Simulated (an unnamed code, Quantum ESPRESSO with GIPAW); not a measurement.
# C_Q, η_Q and the second-order shift of 17O in K2CO3

A plane-wave PAW calculation (PBEsol, the unnamed code) gives this electric field gradient, in 10²¹ V/m² and Cartesian axes, at one O site of K2CO3 (atom 5; bound to CK5; site symmetry 1):

```
      5.2891       -9.4579       -1.3634
     -9.4579       -5.8709        2.7063
     -1.3634        2.7063        0.5817
```

17O has spin 5/2, Q = -0.02558 barn and |γ|/2π = 5.7742 MHz/T. The cell is the C2/c form of a database entry, atoms relaxed, static and at 0 K. 

**Task.** Find C_Q, η_Q and ν_Q, and the shift and width of the central transition under fast MAS at 9.4 T and 14.1 T.

1. The tensor is symmetric and traceless. Its eigenvalues, ordered by size, are V_xx = 0.2164, V_yy = 11.2931 and V_zz = -11.5096.

2. η_Q = (V_xx − V_yy)/V_zz = 0.962.

3. C_Q = eQV_zz/h. One unit of 10²¹ V/m² with one barn gives 24.18 MHz, so C_Q = 24.18 × −0.02558 × −11.5096 = 7.119 MHz. A spectrum shows its size, not its sign.

4. ν_Q = 3C_Q/[2I(2I−1)] = 1.068 MHz in size, and P_Q = |C_Q|√(1 + η²/3) = 8.144 MHz.

5. The resonances lie at ν0 = 54.28 and 81.42 MHz, so ν_Q/ν0 is 0.020 at most and second order holds. The centre of gravity moves by δ_Q = −(3/40)(P_Q/ν0)² F × 10⁶ ppm, with F = [I(I+1) − 3/4]/[I²(2I−1)²] = 0.08: -135 ppm at 9.4 T and -60.0 ppm at 14.1 T.

6. Summing the second-order term over orientations gives a full width of 298 ppm (16 kHz) and 132 ppm (11 kHz). In ppm both fall as 1/B²: (9.4/14.1)² = 0.444. The spinning rate must pass the static width for this shape to show cleanly.

Measured cost: 4.3 s on 8 threads of Arm Neoverse N1, shared host (unnamed code, SCF and fields at the nuclei, PBEsol, K2CO3, 12 atoms, k-mesh 5×5×4, cutoff 420 eV).

[Banner, clock, file and message-heading lines were taken out of the pw.x and gipaw.x logs.]

[Logs are printed without paths, hosts, clocks, repeated set-up lines and the standing remarks that a program may print on its own settings, such as how far it seeks lower states.]

[Hosts, paths, dates, database ids (printed as entryN), source tags and the programs' standing remarks are cut or masked in the printed files.]

[This study's Quantum ESPRESSO runs used a patched development version (8.0dev).]
